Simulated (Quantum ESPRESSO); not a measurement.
# Bands by layer and vacuum level of monolayer T-TiTe2, part 5 of 7

How far below the vacuum do the levels of monolayer T-TiTe2 lie, and where along the normal do they sit? Spin–orbit coupling is left out of the bands unless a step names it.

What experiments report for this system:
- Band energy, conduction band minimum at M against Fermi level: -0.08 eV (ARPES, 21.2 eV photons; MBE-grown single layer, measured above the CDW transition; Relative to Fermi level, so depends on doping and substrate charge transfer; telluride end of the alloy series). “Controlling the Charge Density Wave Transition in Single-Layer TiTe2xSe2(1–x) Alloys by Band Gap Engineering”, 2023, pmc:10786161.

Quantum ESPRESSO 7.5; DFT, PBEsol, plane waves, ultrasoft GBRV pseudopotentials, scalar-relativistic.

So far. Step 2 (The crystal that the slab is cut from: self-consistent …): The run ends at a pressure of -2.23 GPa, with forces up to 0.10 eV/Å. Step 4 (Projected DOS and spectra): At the Fermi level the DOS is 1.29 states/eV a cell, and on the broadened curves Ti 3d holds 69 % of the total there.

## (6) Self-consistent run

The self-consistent run comes first.

Input file scf.in:

```
&control
  calculation = 'scf'
  prefix = 'pes'
  outdir = './tmp'
  pseudo_dir = './pp'
  tprnfor = .true.
/
&system
  ibrav = 0
  nat = 3
  ntyp = 2
  ecutwfc = 40.0
  ecutrho = 200.0
  occupations = 'smearing'
  nbnd = 20
  smearing = 'fd'
  degauss = 0.00147
/
&electrons
  conv_thr = 1.8e-08
  mixing_beta = 0.3
  electron_maxstep = 120
  mixing_mode = 'local-TF'
/
ATOMIC_SPECIES
Te 127.6000 te_pbesol_v1.uspp.F.UPF
Ti 47.8670 ti_pbesol_v1.4.uspp.F.UPF
CELL_PARAMETERS angstrom
 3.777000210 0.000000000 0.000000000
 -1.888500100 3.270976610 0.000000000
 0.000000000 0.000000000 18.415349950
ATOMIC_POSITIONS crystal
Te 0.666666670 0.333333330 0.591387910
Ti 0.000000000 0.000000000 0.500000000
Te 0.333333330 0.666666670 0.408612090
K_POINTS automatic
12 12 1 0 0 0
```

On the command line:

```
OMP_NUM_THREADS=1 mpirun -n 4 pw.x -nk 4 -in scf.in > scf.out
```

Output:

```text
[banner, memory and clock lines left out]
Program PWSCF v.7.5 starts

          URL

     Message from routine setup:
     using ibrav=0 with symmetry is DISCOURAGED, use correct ibrav instead

     G-vector sticks info

     bravais-lattice index     =            0
     lattice parameter (alat)  =       7.1375  a.u.
     unit-cell volume          =    1535.3275 (a.u.)^3
     number of atoms/cell      =            3
     number of atomic types    =            2
     number of electrons       =        24.00
     number of Kohn-Sham states=           20
     kinetic-energy cutoff     =      40.0000  Ry
     charge density cutoff     =     200.0000  Ry
     scf convergence threshold =      1.8E-08
     mixing beta               =       0.3000
     number of iterations used =            8  local-TF  mixing
     Exchange-correlation= SLA  PW   PSX  PSC
                           (   1   4  10   8   0   0   0)

     celldm(1)=   7.137496  celldm(2)=   0.000000  celldm(3)=   0.000000
     celldm(4)=   0.000000  celldm(5)=   0.000000  celldm(6)=   0.000000

     crystal axes: (cart. coord. in units of alat)
               a(1) = (   1.000000   0.000000   0.000000 )
               a(2) = (  -0.500000   0.866025   0.000000 )
               a(3) = (   0.000000   0.000000   4.875655 )

     reciprocal axes: (cart. coord. in units 2 pi/alat)
               b(1) = (  1.000000  0.577351 -0.000000 )
               b(2) = (  0.000000  1.154701  0.000000 )
               b(3) = (  0.000000 -0.000000  0.205101 )

     PseudoPot. # 1 for Te read from file:
     ./pp/te_pbesol_v1.uspp.F.UPF
     Pseudo is Ultrasoft + core correction, Zval =  6.0
     Generated by new atomic code, or converted to UPF format
     Using radial grid of  891 points,  5 beta functions with:
                l(1) =   0
                l(2) =   0
                l(3) =   1
                l(4) =   1
                l(5) =   2
     Q(r) pseudized with  6 coefficients,  rinner =    1.800   1.800   1.800
                                                       1.800   1.800

     PseudoPot. # 2 for Ti read from file:
     ./pp/ti_pbesol_v1.4.uspp.F.UPF
     Pseudo is Ultrasoft + core correction, Zval = 12.0
     Generated by new atomic code, or converted to UPF format
     Using radial grid of  851 points,  6 beta functions with:
                l(1) =   0
                l(2) =   0
                l(3) =   1
                l(4) =   1
                l(5) =   2
                l(6) =   2
     Q(r) pseudized with  6 coefficients,  rinner =    1.000   1.000   1.000
                                                       1.000   1.000

     atomic species   valence    mass     pseudopotential
     Te                6.00   127.60000     Te( 1.00)
     Ti               12.00    47.86700     Ti( 1.00)

     12 Sym. Ops., with inversion, found

   Cartesian axes

     site n.     atom                  positions (alat units)
         1        Te     tau(   1) = (   0.5000000   0.2886750   2.8834034  )
         2        Ti     tau(   2) = (   0.0000000   0.0000000   2.4378275  )
         3        Te     tau(   3) = (  -0.0000000   0.5773500   1.9922516  )

     number of k points=    19  Fermi-Dirac smearing, width (Ry)=  0.0015
                       cart. coord. in units 2pi/alat
        k(    1) = (   0.0000000   0.0000000   0.0000000), wk =   0.0138889
        k(    2) = (   0.0000000   0.0962251   0.0000000), wk =   0.0833333
        k(    3) = (   0.0000000   0.1924502   0.0000000), wk =   0.0833333
        k(    4) = (   0.0000000   0.2886753   0.0000000), wk =   0.0833333
        k(    5) = (   0.0000000   0.3849004   0.0000000), wk =   0.0833333
        k(    6) = (   0.0000000   0.4811254   0.0000000), wk =   0.0833333
        k(    7) = (   0.0000000  -0.5773505   0.0000000), wk =   0.0416667
        k(    8) = (   0.0833333   0.1443376   0.0000000), wk =   0.0833333
        k(    9) = (   0.0833333   0.2405627   0.0000000), wk =   0.1666667
        k(   10) = (   0.0833333   0.3367878   0.0000000), wk =   0.1666667
        k(   11) = (   0.0833333   0.4330129   0.0000000), wk =   0.1666667
        k(   12) = (   0.0833333   0.5292380   0.0000000), wk =   0.1666667
        k(   13) = (   0.1666667   0.2886753   0.0000000), wk =   0.0833333
        k(   14) = (   0.1666667   0.3849004   0.0000000), wk =   0.1666667
        k(   15) = (   0.1666667   0.4811254   0.0000000), wk =   0.1666667
        k(   16) = (   0.1666667   0.5773505   0.0000000), wk =   0.0833333
        k(   17) = (   0.2500000   0.4330129   0.0000000), wk =   0.0833333
        k(   18) = (   0.2500000   0.5292380   0.0000000), wk =   0.1666667
        k(   19) = (   0.3333333   0.5773505   0.0000000), wk =   0.0277778

     Dense  grid:    73207 G-vectors     FFT dimensions: (  36,  36, 160)

     Smooth grid:    52455 G-vectors     FFT dimensions: (  30,  30, 144)

     Initial potential from superposition of free atoms

     starting charge      22.9996, renormalised to      24.0000

     negative rho (up, down):  3.572E-03 0.000E+00
     Starting wfcs are   18 randomized atomic wfcs +    2 random wfcs

     per-process dynamical memory:    60.0 Mb

     Self-consistent Calculation

     iteration #  1     ecut=    40.00 Ry     beta= 0.30
     Davidson diagonalization with overlap
     ethr =  1.00E-02,  avg # of iterations =  5.1

     negative rho (up, down):  2.016E-03 0.000E+00

     total energy              =    -172.20484863 Ry
     estimated scf accuracy    <       0.83612191 Ry

     iteration #  2     ecut=    40.00 Ry     beta= 0.30
     Davidson diagonalization with overlap
     ethr =  3.48E-03,  avg # of iterations =  1.0

     negative rho (up, down):  1.376E-03 0.000E+00

     total energy              =    -172.18338453 Ry
     estimated scf accuracy    <       0.29122704 Ry

     iteration #  3     ecut=    40.00 Ry     beta= 0.30
     Davidson diagonalization with overlap
     ethr =  1.21E-03,  avg # of iterations =  1.4

     negative rho (up, down):  1.064E-03 0.000E+00

     total energy              =    -172.14378909 Ry
     estimated scf accuracy    <       0.12704826 Ry

     iteration #  4     ecut=    40.00 Ry     beta= 0.30
     Davidson diagonalization with overlap
     ethr =  5.29E-04,  avg # of iterations =  4.0

     negative rho (up, down):  1.186E-03 0.000E+00

     total energy              =    -172.16086828 Ry
     estimated scf accuracy    <       0.01101393 Ry

     iteration #  5     ecut=    40.00 Ry     beta= 0.30
     Davidson diagonalization with overlap
     ethr =  4.59E-05,  avg # of iterations =  7.3

     negative rho (up, down):  1.217E-03 0.000E+00

     total energy              =    -172.15994776 Ry
     estimated scf accuracy    <       0.01027842 Ry

     iteration #  6     ecut=    40.00 Ry     beta= 0.30
     Davidson diagonalization with overlap
     ethr =  4.28E-05,  avg # of iterations =  2.7

     negative rho (up, down):  1.135E-03 0.000E+00

     total energy              =    -172.15915648 Ry
     estimated scf accuracy    <       0.00384552 Ry

     iteration #  7     ecut=    40.00 Ry     beta= 0.30
     Davidson diagonalization with overlap
     ethr =  1.60E-05,  avg # of iterations =  5.2

     negative rho (up, down):  2.983E-03 0.000E+00

     total energy              =    -172.15904538 Ry
     estimated scf accuracy    <       0.00442296 Ry

     iteration #  8     ecut=    40.00 Ry     beta= 0.30
     Davidson diagonalization with overlap
     ethr =  1.60E-05,  avg # of iterations =  3.6

     negative rho (up, down):  2.308E-03 0.000E+00

     total energy              =    -172.15914980 Ry
     estimated scf accuracy    <       0.00111227 Ry

     iteration #  9     ecut=    40.00 Ry     beta= 0.30
     Davidson diagonalization with overlap
     ethr =  4.63E-06,  avg # of iterations =  3.2

     negative rho (up, down):  5.908E-03 0.000E+00

     total energy              =    -172.15929399 Ry
     estimated scf accuracy    <       0.00128547 Ry

     iteration # 10     ecut=    40.00 Ry     beta= 0.30
     Davidson diagonalization with overlap
     ethr =  4.63E-06,  avg # of iterations =  6.5

     negative rho (up, down):  5.457E-03 0.000E+00

     total energy              =    -172.15938591 Ry
     estimated scf accuracy    <       0.00018665 Ry

     iteration # 11     ecut=    40.00 Ry     beta= 0.30
     Davidson diagonalization with overlap
     ethr =  7.78E-07,  avg # of iterations =  4.1

     negative rho (up, down):  3.344E-03 0.000E+00

     total energy              =    -172.15940448 Ry
     estimated scf accuracy    <       0.00004943 Ry

     iteration # 12     ecut=    40.00 Ry     beta= 0.30
     Davidson diagonalization with overlap
     ethr =  2.06E-07,  avg # of iterations =  5.6

     negative rho (up, down):  3.393E-03 0.000E+00

     total energy              =    -172.15941053 Ry
     estimated scf accuracy    <       0.00000356 Ry

     iteration # 13     ecut=    40.00 Ry     beta= 0.30
     Davidson diagonalization with overlap
     ethr =  1.48E-08,  avg # of iterations =  2.1

     negative rho (up, down):  3.427E-03 0.000E+00

     total energy              =    -172.15941176 Ry
     estimated scf accuracy    <       0.00000037 Ry

     iteration # 14     ecut=    40.00 Ry     beta= 0.30
     Davidson diagonalization with overlap
     ethr =  1.55E-09,  avg # of iterations =  1.9

     negative rho (up, down):  3.422E-03 0.000E+00

     total energy              =    -172.15941178 Ry
     estimated scf accuracy    <       0.00000009 Ry

     iteration # 15     ecut=    40.00 Ry     beta= 0.30
     Davidson diagonalization with overlap
     ethr =  3.67E-10,  avg # of iterations =  1.9

     negative rho (up, down):  3.427E-03 0.000E+00

     End of self-consistent calculation

          k = 0.0000 0.0000 0.0000 (  6509 PWs)   bands (ev):

   -57.7362 -34.0857 -34.0857 -34.0622 -12.5344 -11.5949  -4.6765  -2.1186
    -2.1186  -1.7078  -0.0904  -0.0904   0.1170   0.5963   0.5963   3.0066
     3.0066   3.5409   4.0614   4.5043

          k = 0.0000 0.0962 0.0000 (  6559 PWs)   bands (ev):

   -57.7360 -34.0886 -34.0863 -34.0616 -12.4585 -11.5486  -4.5908  -2.4822
    -2.1048  -1.4461  -0.5746  -0.3375   0.0130   0.6901   0.7727   2.5349
     2.8954   3.6625   4.1606   4.6532

          k = 0.0000 0.1925 0.0000 (  6549 PWs)   bands (ev):

   -57.7354 -34.0966 -34.0882 -34.0598 -12.2385 -11.4172  -4.3448  -3.0337
    -2.0796  -1.7090  -1.2214  -0.7295  -0.1005   0.8009   0.9458   1.9307
     2.7078   3.9691   4.4404   4.9860

          k = 0.0000 0.2887 0.0000 (  6562 PWs)   bands (ev):

   -57.7347 -34.1074 -34.0907 -34.0574 -11.9003 -11.2252  -3.9960  -3.6175
    -2.8523  -2.0893  -1.3359  -1.0321  -0.2901   0.8802   0.9297   1.8485
     2.6265   4.4149   4.7670   5.3509

          k = 0.0000 0.3849 0.0000 (  6558 PWs)   bands (ev):

   -57.7339 -34.1183 -34.0932 -34.0550 -11.4972 -11.0202  -4.3550  -3.9145
    -3.2996  -2.1664  -1.6961  -1.1803  -0.4435   0.8118   0.9507   2.1905
     2.6383   4.3232   5.0833   5.3942

          k = 0.0000 0.4811 0.0000 (  6558 PWs)   bands (ev):

   -57.7333 -34.1262 -34.0951 -34.0533 -11.1228 -10.8781  -5.0347  -4.2856
    -2.9347  -2.2614  -2.0374  -1.2215  -0.5237   0.7127   0.9852   2.5327
     2.6666   4.0082   4.7431   5.5098

          k = 0.0000-0.5774 0.0000 (  6572 PWs)   bands (ev):

   -57.7331 -34.1291 -34.0957 -34.0527 -10.9122 -10.8787  -5.3075  -4.4242
    -2.7381  -2.3018  -2.1802  -1.2272  -0.5517   0.6778   0.9804   2.6119
     2.6782   4.1445   4.4320   5.2609

          k = 0.0833 0.1443 0.0000 (  6549 PWs)   bands (ev):

   -57.7356 -34.0939 -34.0877 -34.0604 -12.3104 -11.4596  -4.4246  -2.8716
    -2.1083  -1.2890  -1.2699  -0.7655   0.0141   0.7939   0.8634   2.1894
     2.5825   3.8737   4.3527   4.8895

          k = 0.0833 0.2406 0.0000 (  6553 PWs)   bands (ev):

[...]
2.3604   4.2539   4.6981   5.2679

          k = 0.0833 0.3368 0.0000 (  6535 PWs)   bands (ev):

[...]
2.4648   4.7113   4.9562   5.6418

          k = 0.0833 0.4330 0.0000 (  6550 PWs)   bands (ev):

[...]
2.6301   4.3492   5.3585   5.6079

          k = 0.0833 0.5292 0.0000 (  6558 PWs)   bands (ev):

[...]
2.6281   4.2800   4.8752   5.7564

          k = 0.1667 0.2887 0.0000 (  6529 PWs)   bands (ev):

[...]
2.3523   4.7091   5.0314   5.6835

          k = 0.1667 0.3849 0.0000 (  6541 PWs)   bands (ev):

[...]
2.5832   4.9332   5.3317   5.8335

          k = 0.1667 0.4811 0.0000 (  6571 PWs)   bands (ev):

[...]
2.6246   4.6350   5.4354   6.0312

          k = 0.1667 0.5774 0.0000 (  6576 PWs)   bands (ev):

   -57.7329 -34.1253 -34.1026 -34.0521 -10.8167 -10.8141  -5.0329  -4.2920
    -2.9806  -2.6877  -2.3247  -2.2466   0.1452   0.7583   0.8783   1.9067
     2.5177   4.6981   5.1482   6.2126

          k = 0.2500 0.4330 0.0000 (  6543 PWs)   bands (ev):

   -57.7331 -34.1207 -34.1041 -34.0527 -11.0263 -10.7996  -4.4520  -4.2186
    -3.2090  -2.7268  -2.7236  -2.0010   0.3817   0.6910   0.8387   1.5892
     2.6165   5.0959   5.1175   6.1262

          k = 0.2500 0.5292 0.0000 (  6581 PWs)   bands (ev):

   -57.7328 -34.1211 -34.1086 -34.0518 -10.8030 -10.7333  -4.6721  -4.1996
    -3.6014  -2.9474  -2.4555  -2.2528   0.4002   0.7541   0.8156   1.7405
     2.3946   4.8175   5.4519   6.0025

          k = 0.3333 0.5774 0.0000 (  6591 PWs)   bands (ev):

   -57.7327 -34.1157 -34.1157 -34.0515 -10.7148 -10.7148  -4.3644  -4.1519
    -4.1519  -3.1161  -2.3533  -2.3533   0.4808   0.7701   0.7701   2.0168
     2.0168   4.7337   5.8771   5.8771

     the Fermi energy is    -0.4950 ev

!    total energy              =    -172.15941181 Ry
     estimated scf accuracy    <          2.4E-09 Ry
     smearing contrib. (-TS)   =      -0.00011599 Ry
     internal energy E=F+TS    =    -172.15929582 Ry

     The total energy is F=E-TS. E is the sum of the following terms:
     one-electron contribution =    -596.19247567 Ry
     hartree contribution      =     298.58023868 Ry
     xc contribution           =     -46.58631858 Ry
     ewald contribution        =     172.03925976 Ry

     convergence has been achieved in  15 iterations

     negative rho (up, down):  3.427E-03 0.000E+00

     Forces acting on atoms (cartesian axes, Ry/au):

     atom    1 type  1   force =     0.00000000    0.00000000    0.00505523
     atom    2 type  2   force =     0.00000000    0.00000000    0.00000000
     atom    3 type  1   force =     0.00000000   -0.00000000   -0.00505523

     Total force =     0.007149     Total SCF correction =     0.000009

     XML data file, charge density, pseudopotentials, collected wavefunctions

                                        0.00s GPU  (     405 calls)
```

Run time: 10 s. Hardware: 4 MPI ranks of AMD EPYC 9R45, shared host.

Numbers from this step:

```
free energy  : -2342.3481 eV
Fermi energy : -0.4950 eV
```

## (7) Planar potential and vacuum level

pp.x writes the bare plus Hartree potential and average.x takes its planar mean, whose flat part in the vacuum is the vacuum level.

Input file pp.in:

```
&inputpp
  prefix = 'pes'
  outdir = './tmp'
  filplot = 'v.dat'
  plot_num = 11
/
```

Input file average.in:

```
1
v.dat
1.0
400
3
3.779
```

On the command line:

```
OMP_NUM_THREADS=1 pp.x -in pp.in > pp.out
OMP_NUM_THREADS=1 average.x < average.in > average.out
```

Output:

```text
[banner, memory and clock lines left out]
Program POST-PROC v.7.5 starts

          URL

     ./tmp/pes.save/

     IMPORTANT: XC functional enforced from input :
     Exchange-correlation= PBESOL
                           (   1   4  10   8   0   0   0)
     Any further DFT definition will be discarded
     Please, verify this is what you really want

     G-vector sticks info

     negative rho (up, down):  3.427E-03 0.000E+00

     Calling punch_plot, plot_num =  11
     Writing data to file  v.dat
     Message from routine chdens:
     namelist plot not found or invalid, exiting
```

Wall time 2.7 s (1 MPI rank).

This step gave:

```yaml
work_function_upper_face: 4.985 eV
work_function_lower_face: 4.985 eV
```

From the Fermi level. The planar mean, electrostatic potential by z:

| z (Å) | planar mean, electrostatic potential (eV) |
| --- | --- |
| 0.0 | 4.98 |
| 0.5 | 4.98 |
| 1.0 | 4.98 |
| 1.5 | 4.98 |
| 2.0 | 4.98 |
| 2.5 | 4.98 |
| 3.0 | 4.98 |
| 3.5 | 4.98 |
| 4.0 | 4.98 |
| 4.5 | 4.97 |
| 5.0 | 4.94 |
| 5.5 | 4.79 |
| 6.0 | 4.19 |
| 6.5 | 1.88 |
| 7.0 | 9.20 |
| 7.5 | 19.8 |
| 8.0 | 9.43 |
| 8.5 | -3.82 |
| 9.0 | -10.1 |
| 9.5 | -9.04 |
| 10.0 | -2.69 |
| 10.5 | 12.4 |
| 11.0 | 19.3 |
| 11.5 | 6.63 |
| 12.0 | 2.45 |
| 12.5 | 4.36 |
| 13.0 | 4.83 |
| 13.5 | 4.95 |
| 14.0 | 4.98 |
| 14.5 | 4.98 |
| 15.0 | 4.98 |
| 15.5 | 4.98 |
| 16.0 | 4.98 |
| 16.5 | 4.98 |
| 17.0 | 4.98 |
| 17.5 | 4.98 |
| 18.0 | 4.98 |

[end of part 5 of 7]

[Logs are printed without paths, hosts, clocks, repeated set-up lines and the standing remarks that a program may print on its own settings, such as how far it seeks lower states.]

[Hosts, paths, dates, database ids (printed as entryN), source tags and the programs' standing remarks are cut or masked in the printed files.]

[Maps of the electrostatic potential energy from the unnamed code leave out the sawtooth potential of an applied field or a dipole correction, so their vacuum need not be flat; work functions include it.]
